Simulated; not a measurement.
**LiO2 (Fm-3m): thermal expansion from first principles**

How much does LiO2 expand with temperature?

Main program and level: unnamed code; DFT PBE, scalar-relativistic, plane waves, PAW.

Most raw output is cut from this account.

### 1. The structure

Symmetry: Fm-3m, No. 225, cubic system. The conventional cell has a = 4.689 Å, b = 4.689 Å, c = 4.689 Å, α = 90.00°, β = 90.00°, γ = 90.00°. Nearest to Li lie 8 O at 2.03 Å. Nearest to O lie 4 Li at 2.03 Å. Farther neighbours and most contacts between anions are not listed.

Coordinates:

```cif
data_structure
_symmetry_space_group_name_H-M 'Fm-3m'
_symmetry_Int_Tables_number 225
_cell_length_a 4.6890
_cell_length_b 4.6890
_cell_length_c 4.6890
_cell_angle_alpha 90.000
_cell_angle_beta 90.000
_cell_angle_gamma 90.000
_cell_volume 103.10
loop_
_atom_site_label
_atom_site_type_symbol
_atom_site_symmetry_multiplicity
_atom_site_Wyckoff_symbol
_atom_site_fract_x
_atom_site_fract_y
_atom_site_fract_z
_atom_site_occupancy
Li1 Li 4 a 0.00000 0.00000 0.00000 1
O1 O 8 c 0.25000 0.75000 0.75000 1
```

### 2. Probe on a coarse mesh

A cheap single point shows whether the cell is a metal or an insulator and how far it is from rest; that sets the k-mesh and the occupations of what follows.

input.yaml

```yaml
crystal:
  lattice:
    - [0.0, 2.3445, 2.3445]
    - [2.3445, 0.0, 2.3445]
    - [2.3445, 2.3445, 0.0]
  atoms:
    - { symbol: Li, position: [0.0, 0.0, 0.0] }
    - { symbol: O, position: [0.25, 0.25, 0.25] }
    - { symbol: O, position: [0.75, 0.75, 0.75] }
kpoints:
  mp_grid: { grid: [6, 6, 6] }
hamiltonian:
  xc: pbe
scf:
  occupations: { method: gaussian, width: 0.1 }
output:
  forces: true
  stress: true
  eigenvalues: true
```

Started as:

```console
> dft run input.yaml --threads 4 --pin off --max-ram 8192MiB --backend cpu --events-out ev --progress --plain --runs-dir out
```

Run time: 0.81 s. Hardware: 4 threads of Arm Neoverse V1, shared host; peak memory 0.25 GiB.

This run has no spin polarisation although its electron count is odd.

Numbers from this step:

```yaml
pressure: -2.960 GPa
volume_per_atom: 8.591 Å³
gap_on_the_k_mesh: 0 eV
```

The start is under -3.0 GPa at this level and looks like a metal on this mesh.

### 3. Relaxation

The vibrations must be taken about the equilibrium of this functional, not about the starting cell, so the structure is relaxed.

Edit input.yaml of step 2 so:

```diff
@@ -10,3 +10,3 @@
 kpoints:
-  mp_grid: { grid: [6, 6, 6] }
+  mp_grid: { grid: [16, 16, 16] }
 hamiltonian:
@@ -19 +19,6 @@
   eigenvalues: true
+relax:
+  adjacent_minimum: "off"
+  f_tol: 0.005
+  max_steps: 80
+  cell: { stress_tol: 0.05 }
```

It took 5.7 s on 4 threads; peak memory 0.35 GiB; 20 s of CPU time.

Relaxation path:

| step | energy less that of the first step (eV) | largest force component (eV/Å) | pressure (GPa) | volume (Å³) |
| --- | --- | --- | --- | --- |
| 1 | 0.0000 | 0.0000 | -2.85 | 25.77 |
| 2 | -0.0066 | 0.0000 | -1.65 | 25.44 |
| 3 | -0.0115 | 0.0000 | 0.07 | 25.00 |
| 4 | -0.0114 | 0.0000 | 0.00 | 25.02 |
| 5* | -0.0074 | 0.0000 | -0.26 | 25.02 |
| 6 | -0.0078 | 0.0000 | 0.00 | 24.95 |
| 7* | -0.0075 | 0.0000 | -0.02 | 24.95 |

Relaxation steps marked * repeat the geometry before them on a plane-wave basis chosen anew for their cell, so energy and pressure can jump there.

The run keeps the 48 symmetry operations that it works with, so distortions that break them were not tested.

| conventional cell, symmetrised | before | after | change |
| --- | --- | --- | --- |
| a (Å) | 4.689 | 4.639 | -1.1 % |
| b (Å) | 4.689 | 4.639 | -1.1 % |
| c (Å) | 4.689 | 4.639 | -1.1 % |
| volume (Å³/atom) | 8.59 | 8.32 | -3.2 % |

The relaxed structure:

```
Li O
1.0
     0.00000    2.31925    2.31925
     2.31925    0.00000    2.31925
     2.31925    2.31925    0.00000
Li O
1 2
Direct
  0.00000 0.00000 0.00000
  0.25000 0.25000 0.25000
  0.75000 0.75000 0.75000
```

This step gave:

```
pressure        : -0.01674 GPa
volume per atom : 8.317 Å³
```

The relaxation ends with a pressure of -0.02 GPa.

### 4. Relaxing to small residual forces and stress

The thresholds are tightened for a last relaxation ahead of the phonons, and where mesh or smearing change with them the cell follows.

input.yaml, the sections that differ from step 3:

```yaml
crystal:
  lattice:
    - [0.0, 2.3192542384, 2.3192542384]
    - [2.3192542384, 0.0, 2.3192542384]
    - [2.3192542384, 2.3192542384, 0.0]
  atoms:
    - { symbol: Li, position: [0.0, 0.0, 0.0] }
    - { symbol: O, position: [0.25, 0.25, 0.25] }
    - { symbol: O, position: [0.75, 0.75, 0.75] }
scf:
  occupations: { method: methfessel_paxton, width: 0.15 }
relax:
  adjacent_minimum: "off"
  f_tol: 0.001
  max_steps: 60
  cell: { stress_tol: 0.01 }
# kpoints, hamiltonian, output: as in step 3
```

The job ended after 3.8 s (4 threads; peak memory 0.35 GiB; 12 s of CPU time).

Little changed from the start: no atom moved by 0.005 Å and no cell edge by 0.1 %.

This step gave:

* pressure: -0.004953 GPa
* volume per atom: 8.312 Å³

The residual pressure is -0.0050 GPa, small enough for phonons.

### 5. Phonons on strained cells

The study relaxes the crystal at several strains, solves the phonons on some of them and minimises the free energy at each temperature (static energy, vibrations, the electrons in a metal, and PV under a set pressure); the q-mesh sets how far the force constants reach.

input.yaml, the sections that differ from step 4:

```yaml
crystal:
  lattice:
    - [0.0, 2.3187940336, 2.3187940336]
    - [2.3187940336, 0.0, 2.3187940336]
    - [2.3187940336, 2.3187940336, 0.0]
  atoms:
    - { symbol: Li, position: [0.0, 0.0, 0.0] }
    - { symbol: O, position: [0.25, 0.25, 0.25] }
    - { symbol: O, position: [0.75, 0.75, 0.75] }
output:
  eigenvalues: true
phonons:
  method: dfpt
  qmesh: [2, 2, 2]
  temperatures: { t_max: 1200.0, t_step: 50 }
  thermal_expansion: {}
# kpoints, hamiltonian, scf: as in step 4
# relax: removed
```

The job ended after 81 s (4 threads; peak memory 1.2 GiB).

The run ended with an error.

The program's message: “vibrations stand at or below zero in cell 4 (2.500 modes a cell, the lowest at -374.8 cm⁻¹): the crystal is at no minimum there, or its k-points are too few: type the crystal that it becomes, another …”

### 6. Phonons of the refused cell

The study refused this cell, so its phonons are run alone to see which modes are imaginary.

Edit input.yaml of step 5 so:

```diff
@@ -20,3 +20,7 @@
   qmesh: [2, 2, 2]
-  temperatures: { t_max: 1200.0, t_step: 50 }
-  thermal_expansion: {}
+  temperatures: { t_max: 1000, t_step: 50 }
+  qpath:
+    path:
+      - [[0.0, 0.0, 0.0], [0.5, 0.0, 0.5], [0.625, 0.25, 0.625]]
+      - [[0.375, 0.375, 0.75], [0.0, 0.0, 0.0], [0.5, 0.5, 0.5], [0.5, 0.25, 0.75], [0.5, 0.0, 0.5]]
+    npoints: 10
```

It took 43 s on 4 threads; peak memory 1.1 GiB; 2.8 min of CPU time.

Numbers from this step:

```yaml
lowest_frequency_on_the_path: -374.0 cm⁻¹
point_group: m-3m
highest_frequency: 507.9 cm⁻¹
```

No LO-TO term. The phonon branches at the labelled points (cm⁻¹):

| point | branch 1 | branch 2 | branch 3 | branch 4 | branch 5 | branch 6 | branch 7 | branch 8 | branch 9 |
| --- | --- | --- | --- | --- | --- | --- | --- | --- | --- |
| Γ | 0 | 0 | 0 | 370 | 370 | 370 | 454 | 454 | 454 |
| halfway | -108 | -108 | -78 | 200 | 200 | 282 | 440 | 486 | 486 |
| X | 198 | 198 | 275 | 275 | 278 | 339 | 431 | 508 | 508 |
| halfway | 142 | 163 | 237 | 251 | 270 | 313 | 443 | 501 | 506 |
| U | -169 | -55 | 103 | 198 | 236 | 250 | 464 | 487 | 501 |
| jump to K | -169 | -55 | 103 | 198 | 236 | 250 | 464 | 487 | 501 |
| halfway | -317 | -184 | -91 | -4 | 165 | 211 | 455 | 473 | 489 |
| Γ | 0 | 0 | 0 | 370 | 370 | 370 | 454 | 454 | 454 |
| halfway | -270 | -270 | 128 | 128 | 190 | 241 | 460 | 460 | 489 |
| L | -374 | -374 | -328 | -328 | -69 | 277 | 463 | 463 | 501 |
| halfway | -293 | -262 | -203 | -195 | 131 | 270 | 472 | 472 | 497 |
| W | -147 | 86 | 86 | 207 | 221 | 233 | 474 | 474 | 503 |
| halfway | 84 | 148 | 203 | 240 | 255 | 294 | 450 | 496 | 505 |
| X | 198 | 198 | 275 | 275 | 278 | 339 | 431 | 508 | 508 |

Tetrahedra on 24 24 24, mean over bins of 10 cm⁻¹. Table of phonon density of states by wavenumber; read off at these points:

wavenumber (cm⁻¹), phonon density of states (1/cm⁻¹/cell) and a bar:
```
     -375     0.0003 
     -345     0.0050 ##
     -315     0.0085 ###
     -285     0.0094 ####
     -255     0.0100 ####
     -225     0.0109 ####
     -195     0.0124 #####
     -185     0.0130 #####
     -165     0.0117 #####
     -135     0.0092 ####
     -105     0.0058 ##
      -75     0.0038 #
      -45     0.0031 #
      -15     0.0029 #
       15     0.0029 #
       45     0.0033 #
       85     0.0055 ##
      115     0.0088 ###
      145     0.0118 #####
      175     0.0160 ######
      205     0.0123 #####
      235     0.0188 #######
      265     0.0216 #########
      295     0.0038 ##
      325     0.0020 #
      355     0.0005 
      385     0.0000 
      415     0.0000 
      445     0.0171 #######
      465     0.0515 ####################
      475     0.0510 ####################
      495     0.0759 ##############################
      505     0.0234 #########
```

No LO-TO term. Modes at Γ, with each element's share of the kinetic energy:

| mode | frequency (cm⁻¹) | symmetry | Li % | O % |
| --- | --- | --- | --- | --- |
| 1 | 0.0 | T1u | 18 | 82 |
| 2 | 0.0 | T1u | 18 | 82 |
| 3 | 0.0 | T1u | 18 | 82 |
| 4 | 370.1 | T2g | 0 | 100 |
| 5 | 370.1 | T2g | 0 | 100 |
| 6 | 370.1 | T2g | 0 | 100 |
| 7 | 454.5 | T1u | 82 | 18 |
| 8 | 454.5 | T1u | 82 | 18 |
| 9 | 454.5 | T1u | 82 | 18 |

Displacements in mode 4 (370.1 cm⁻¹), the largest set to 1:
```
Li1  0.00  0.00  0.00
O2   0.19 -0.04 -1.00
O3  -0.19  0.04  1.00
```

Displacements in mode 9 (454.5 cm⁻¹), the largest set to 1:
```
Li1  0.00  1.00 -0.34
O2   0.00 -0.22  0.07
O3   0.00 -0.22  0.07
```

Lowest modes at the softest wavevector of the mesh; phase exp(i q.(R + tau)). The modes at q = (0.000, 0.000, 0.500) (shares of kinetic energy by element, %) (negative means imaginary):

| mode | frequency (cm⁻¹) | Li % | O % |
| --- | --- | --- | --- |
| 1 | -374.0 | 10 | 90 |
| 2 | -374.0 | 10 | 90 |
| 3 | -327.9 | 0 | 100 |
| 4 | -327.9 | 0 | 100 |
| 5 | -68.7 | 20 | 80 |
| 6 | 277.2 | 0 | 100 |

Displacements in mode 2 (-374.0 cm⁻¹), the largest set to 1, in the home cell:
```
Li1 -0.51  0.73  0.22
O2  -0.70  1.00  0.30
O3   0.70 -1.00 -0.30
```

Displacements in mode 4 (-327.9 cm⁻¹), the largest set to 1, in the home cell (x, y, z of the real part, then of the imaginary part):
```
Li1  0.00  0.00  0.00  0.00  0.00  0.00
O2  -0.53  1.00  0.47  0.06  0.00  0.07
O3  -0.53  1.00  0.47  0.06  0.00  0.07
```

The modes has structure finer than the step of the table below, so its rows give means over 25 cm⁻¹, whole bins alone (the curve runs from -383 to 533 cm⁻¹). Peaks (cm⁻¹: height): Li 492.5: 0.0443; O -210.4: 0.0121, 187.2: 0.0156, 262.1: 0.0198, 492.5: 0.0127.

Phonopy on the run's constants, 21x21x21 mesh, Gaussian sigma 6.5 cm⁻¹. The modes by wavenumber; means over each step; values in 1/cm⁻¹/cell:

| wavenumber (cm⁻¹) | Li | O |
| --- | --- | --- |
| -350 | 4.7e-4 | 0.00412 |
| -325 | 7.8e-4 | 0.00702 |
| -300 | 8.2e-4 | 0.00822 |
| -275 | 8.3e-4 | 0.00857 |
| -250 | 9.0e-4 | 0.00977 |
| -225 | 9.2e-4 | 0.00970 |
| -200 | 0.00105 | 0.0112 |
| -175 | 0.00117 | 0.0113 |
| -150 | 0.00107 | 0.00944 |
| -125 | 8.9e-4 | 0.00786 |
| -100 | 6.4e-4 | 0.00582 |
| -75 | 4.9e-4 | 0.00398 |
| -50 | 3.8e-4 | 0.00293 |
| -25 | 2.2e-4 | 0.00162 |
| 0 | 6.6e-5 | 3.6e-4 |
| 25 | 1.8e-4 | 0.00112 |
| 50 | 3.8e-4 | 0.00264 |
| 75 | 7.1e-4 | 0.00520 |
| 100 | 0.00108 | 0.00737 |
| 125 | 0.00125 | 0.00830 |
| 150 | 0.00161 | 0.0110 |
| 175 | 0.00131 | 0.0139 |
| 200 | 8.4e-4 | 0.0127 |
| 225 | 0.00101 | 0.0147 |
| 250 | 9.7e-4 | 0.0183 |
| 275 | 6.2e-4 | 0.0145 |
| 300 | 1.8e-4 | 0.00353 |
| 325 | 8.4e-5 | 0.00195 |
| 350 | 2.9e-5 | 7.0e-4 |
| 375 | 2.5e-6 | 1.1e-4 |
| 400 | 4.8e-7 | 0 |
| 425 | 0.00188 | 1.4e-4 |
| 450 | 0.0239 | 0.00307 |
| 475 | 0.0403 | 0.00834 |
| 500 | 0.0316 | 0.00915 |

The lowest solved frequency is -374 cm⁻¹, so the cell is unstable here and gives no valid free energy.

### 7. Outcome

* lowest frequency at the solved wavevectors: -374 cm⁻¹

With imaginary harmonic modes at the relaxed cell the quasi-harmonic free energy is undefined, so no expansion is obtained for this phase at this level. The softest solved mode is 374i cm⁻¹ at q = (0, 0, -0.5), and 1 of 3 solved wavevectors carry a mode beyond 8i cm⁻¹. The starting cell comes from a crystallographic database, so the instability may belong to the level of theory or to the 0 K harmonic picture and not to the crystal. The q-mesh is coarse, so only a few wavevectors were solved. In a metal soft modes also hang on the k-mesh and the smearing, which were not converged here. The cell has an odd number of electrons and the run has no spin polarisation, so it is forced to be a metal; the real compound may order or distort.

[Logs are printed without paths, hosts, clocks, repeated set-up lines and the standing remarks that a program may print on its own settings, such as how far it seeks lower states.]

[Hosts, paths, dates, database ids (printed as entryN), source tags and the programs' standing remarks are cut or masked in the printed files.]

[A step with changed settings may run another functional than the one named; its input shows which.]
